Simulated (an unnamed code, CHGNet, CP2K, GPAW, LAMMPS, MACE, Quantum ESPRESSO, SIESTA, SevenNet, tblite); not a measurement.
# From one method to another: forces in water on Al(111) at 330 K (96 atoms)

20 H2O placed at random, at 0.997 g/cm³, on a fixed slab of Al(111), 3 layers of 3 x 4 atoms, a = 4.05 Å, under 10 Å of vacuum; overlaps pushed apart, then 10 ps at 400 K with 12-6 metals of Heinz, Vaia, Farmer and Naik (J. Phys. Chem. C 112, 17281 (2008)); SPC/E water (Berendsen, Grigera and Straatsma, J. Phys. Chem. 91, 6269 (1987)). Snapshot after 20 ps at 330 K and fixed volume.

Two calculations on one geometry. First: Kohn-Sham DFT, PBE, PAW, atomic orbitals (dzp); LCAO dzp; h 0.18 Å; other mixer settings; levels smeared at 580 K; far from plane-wave PBE on this cell, through basis, grid or potentials (GPAW 26.7.0; Γ point). Second: Kohn-Sham DFT, PBE, SSSP efficiency 1.3.0 pseudopotentials, plane waves; sssp-1.3.0-efficiency; 60/480 Ry; levels smeared at 580 K (Quantum ESPRESSO 7.5; sssp-pbe-1.3.0-efficiency, cutoffs 60/480 Ry, Γ point).

Cell vectors (Å):

```
8.591 0.000 0.000
0.000 9.920 0.000
0.000 0.000 23.017
```

Atom, position (Å) and force of the first calculation (eV/Å):

```
1 Al 1.432 0.827 0.000 0.091 -0.065 0.443
2 Al 4.296 0.827 0.000 -0.067 -0.009 0.401
3 Al 7.160 0.827 0.000 -0.035 -0.124 0.380
4 Al 0.000 3.307 0.000 -0.021 -0.032 0.442
5 Al 2.864 3.307 0.000 -0.016 -0.027 0.404
6 Al 5.728 3.307 0.000 0.024 0.013 0.382
7 Al 1.432 5.787 0.000 0.030 -0.005 0.360
8 Al 4.296 5.787 0.000 -0.011 -0.046 0.374
9 Al 7.160 5.787 0.000 -0.022 0.014 0.331
10 Al 0.000 8.267 0.000 -0.001 0.015 0.386
11 Al 2.864 8.267 0.000 -0.065 -0.053 0.377
12 Al 5.728 8.267 0.000 0.067 -0.030 0.359
13 Al 0.000 1.653 2.338 0.002 -0.009 0.017
14 Al 2.864 1.653 2.338 0.041 0.000 -0.050
15 Al 5.728 1.653 2.338 -0.036 0.001 -0.010
16 Al 1.432 4.133 2.338 0.043 0.004 -0.022
17 Al 4.296 4.133 2.338 0.010 -0.020 0.019
18 Al 7.160 4.133 2.338 -0.033 -0.058 -0.066
19 Al 0.000 6.614 2.338 0.064 0.057 0.015
20 Al 2.864 6.614 2.338 -0.058 -0.021 -0.036
21 Al 5.728 6.614 2.338 -0.004 0.013 -0.005
22 Al 1.432 9.094 2.338 -0.051 0.019 -0.021
23 Al 4.296 9.094 2.338 -0.004 0.049 -0.038
24 Al 7.160 9.094 2.338 0.019 -0.003 -0.046
25 Al 0.000 0.000 4.676 -0.034 0.116 -0.501
26 Al 2.864 0.000 4.676 -0.111 -0.112 -0.939
27 Al 5.728 0.000 4.676 0.088 0.124 -0.203
28 Al 1.432 2.480 4.676 -0.030 0.038 -0.538
29 Al 4.296 2.480 4.676 -0.040 0.022 -0.712
30 Al 7.160 2.480 4.676 0.079 -0.037 -0.575
31 Al 0.000 4.960 4.676 0.092 -0.093 -0.575
32 Al 2.864 4.960 4.676 -0.068 -0.078 -0.395
33 Al 5.728 4.960 4.676 -0.128 -0.116 -0.822
34 Al 1.432 7.440 4.676 0.014 0.044 -0.610
35 Al 4.296 7.440 4.676 0.074 0.131 -0.676
36 Al 7.160 7.440 4.676 -0.058 0.088 -0.579
37 O 6.290 3.516 12.144 0.489 -0.152 0.608
38 H 5.717 3.759 11.362 -0.666 0.045 -0.034
39 H 5.794 3.707 12.992 0.163 -0.047 -0.880
40 O 2.577 2.082 11.566 -0.352 -0.822 0.450
41 H 3.376 2.532 11.169 -0.150 0.424 -0.193
42 H 1.997 2.765 12.012 0.232 -0.098 -0.742
43 O 0.189 7.084 10.898 -0.058 0.014 0.093
44 H 0.186 6.234 11.424 0.619 -0.231 -0.446
45 H 0.615 6.923 10.008 -0.081 -0.244 0.383
46 O 3.403 6.186 9.922 -0.118 -0.718 1.303
47 H 3.503 6.580 9.009 0.343 0.296 0.037
48 H 3.972 6.694 10.568 -0.174 -0.077 -0.727
49 O 3.577 9.903 9.878 -0.393 -0.263 -0.078
50 H 2.978 0.624 10.358 0.750 0.108 0.516
51 H 4.490 0.010 10.286 -0.383 0.518 -0.012
52 O 0.727 7.769 7.813 0.309 0.233 0.678
53 H 0.220 7.184 7.181 -0.330 0.341 0.187
54 H 0.157 8.546 8.080 0.246 -0.534 -0.537
55 O 5.985 0.890 7.373 -0.696 0.778 -0.525
56 H 5.878 9.838 7.583 0.319 -0.155 0.540
57 H 6.824 1.232 7.794 0.323 -0.780 0.035
58 O 0.373 4.313 8.456 0.523 0.140 0.477
59 H 8.529 3.422 8.326 -0.038 0.219 -0.182
60 H 8.451 5.010 7.956 -0.560 -0.177 0.168
61 O 6.242 7.851 10.939 -0.919 0.138 -0.253
62 H 6.281 8.699 11.468 0.177 -0.211 -0.242
63 H 7.086 7.333 11.079 0.152 0.503 -0.168
64 O 4.366 3.484 10.160 0.450 -0.373 0.547
65 H 4.689 3.224 9.250 -0.191 0.478 0.102
66 H 3.772 4.285 10.086 0.255 0.488 -0.561
67 O 5.504 3.567 7.351 0.560 0.680 0.507
68 H 5.563 2.569 7.347 -0.460 -0.231 -0.187
69 H 4.545 3.845 7.303 -0.304 -0.528 0.045
70 O 3.445 7.343 7.624 0.336 -0.019 0.217
71 H 2.468 7.543 7.697 -0.435 0.176 -0.347
72 H 3.594 6.678 6.893 -0.336 0.015 -0.164
73 O 2.830 3.690 7.481 0.538 0.336 -0.139
74 H 2.061 4.255 7.780 -0.420 -0.684 0.228
75 H 2.578 2.724 7.541 -0.056 0.105 0.077
76 O 8.366 1.470 8.297 0.232 0.423 0.461
77 H 0.591 1.292 7.749 0.120 -0.214 0.288
78 H 8.567 1.296 9.261 0.165 -0.149 -0.375
79 O 7.256 6.056 7.255 0.610 -0.425 -0.001
80 H 6.663 5.327 6.911 -0.041 0.189 0.292
81 H 6.699 6.845 7.514 -0.685 0.297 0.367
82 O 2.573 0.730 7.488 -1.051 0.783 0.067
83 H 3.265 0.376 6.859 0.124 0.075 0.501
84 H 2.775 0.417 8.416 1.031 -0.375 -0.047
85 O 6.388 0.829 11.140 -0.644 -0.313 -0.307
86 H 6.232 1.707 11.592 0.387 -0.168 0.129
87 H 7.349 0.570 11.237 0.167 0.307 0.192
88 O 0.510 4.072 11.410 0.147 0.463 0.409
89 H 8.190 3.753 11.668 -0.065 0.234 -0.368
90 H 0.521 4.302 10.437 -0.351 -0.429 -0.023
91 O 5.850 8.218 8.096 0.817 0.218 -0.337
92 H 4.864 8.093 7.979 -0.242 -0.320 0.262
93 H 6.080 8.164 9.067 -0.360 -0.023 0.630
94 O 0.331 9.815 11.313 0.257 0.458 -0.265
95 H 0.349 8.817 11.251 0.371 -0.062 -0.017
96 H 1.264 0.239 11.412 -0.491 -0.191 0.163
```

Q: Give the forces of the second method.

Atom and force (eV/Å):

```
1 0.091 -0.062 0.523
2 -0.065 -0.007 0.481
3 -0.035 -0.118 0.461
4 -0.020 -0.029 0.526
5 -0.014 -0.025 0.488
6 0.023 0.015 0.466
7 0.028 0.000 0.442
8 -0.009 -0.041 0.457
9 -0.023 0.017 0.412
10 -0.001 0.015 0.470
11 -0.063 -0.049 0.460
12 0.066 -0.028 0.442
13 0.001 -0.013 0.017
14 0.037 -0.004 -0.048
15 -0.036 0.002 -0.005
16 0.044 0.001 -0.021
17 0.010 -0.025 0.022
18 -0.035 -0.060 -0.062
19 0.061 0.054 0.013
20 -0.060 -0.019 -0.035
21 0.000 0.013 -0.006
22 -0.047 0.012 -0.018
23 -0.007 0.040 -0.039
24 0.019 -0.009 -0.049
25 -0.034 0.118 -0.624
26 -0.111 -0.111 -1.050
27 0.092 0.125 -0.332
28 -0.029 0.040 -0.669
29 -0.038 0.025 -0.864
30 0.075 -0.034 -0.694
31 0.091 -0.096 -0.711
32 -0.068 -0.072 -0.511
33 -0.122 -0.119 -0.952
34 0.016 0.043 -0.740
35 0.090 0.129 -0.797
36 -0.057 0.099 -0.716
37 -0.305 0.166 0.741
38 -0.278 -0.125 0.479
39 0.531 -0.160 -1.356
40 -0.230 -0.033 0.610
41 -0.604 0.114 0.057
42 0.553 -0.535 -0.968
43 0.279 -0.738 -0.149
44 0.594 0.409 -0.724
45 -0.366 -0.118 0.964
46 0.376 -0.110 1.222
47 0.237 0.073 0.587
48 -0.587 -0.454 -1.094
49 -0.162 0.134 0.588
50 1.129 -0.375 0.159
51 -0.985 0.464 -0.306
52 -0.443 0.350 0.424
53 0.049 0.680 0.569
54 0.650 -1.016 -0.681
55 -0.216 0.367 -0.144
56 0.359 0.398 0.369
57 -0.160 -0.941 -0.248
58 -0.137 -0.096 0.059
59 0.260 0.778 -0.091
60 -0.202 -0.555 0.493
61 -0.285 0.336 0.292
62 0.102 -0.826 -0.578
63 -0.403 0.834 -0.223
64 0.244 0.068 -0.119
65 -0.395 0.627 0.732
66 0.657 -0.061 -0.487
67 0.019 0.191 0.443
68 -0.451 0.383 -0.181
69 0.240 -0.602 0.070
70 -0.199 -0.365 -0.202
71 0.143 0.119 -0.379
72 -0.399 0.407 0.221
73 -0.198 0.011 0.085
74 0.117 -0.963 0.012
75 0.139 0.701 -0.021
76 0.963 0.152 0.744
77 -0.426 -0.105 0.592
78 -0.016 -0.023 -1.030
79 -0.162 -0.426 -0.031
80 0.299 0.581 0.474
81 -0.310 -0.146 0.189
82 -0.439 0.335 0.268
83 -0.309 0.272 0.813
84 0.825 -0.146 -0.641
85 -0.117 0.172 0.127
86 0.473 -0.738 -0.187
87 -0.439 0.476 0.157
88 -0.546 0.348 -0.058
89 0.593 0.444 -0.472
90 -0.312 -0.547 0.589
91 0.371 0.084 0.276
92 0.321 -0.229 0.286
93 -0.500 -0.009 -0.072
94 0.957 -0.020 -0.193
95 0.325 0.558 0.090
96 -1.096 -0.396 0.113
```

The two sets differ by 321 meV/Å r.m.s., 76 % of the r.m.s. force of the Quantum ESPRESSO run. With short bonds to hydrogen, sets of potentials differ among themselves by several per cent in forces even at converged cutoffs, so the reference isn't exact here either. The network of contacts between molecules at the start is that of the classical potential that made the cell, and needn't be the one that DFT or experiment would give. The electronic-structure runs sample only Γ, in a cell whose shortest periodic width is 9 Å.

What the underlying runs cost (PBE, Al9H10O5, 96 atoms, k-mesh 1×1×1), on shared hosts:

| program | run | basis | hardware | wall time |
| --- | --- | --- | --- | --- |
| Quantum ESPRESSO's pw.x | SCF | – | 4 MPI ranks of Arm Neoverse N1 | 16 min |

[Logs are printed without paths, hosts, clocks, repeated set-up lines and the standing remarks that a program may print on its own settings, such as how far it seeks lower states.]

[Hosts, paths, dates, database ids (printed as entryN), source tags and the programs' standing remarks are cut or masked in the printed files.]
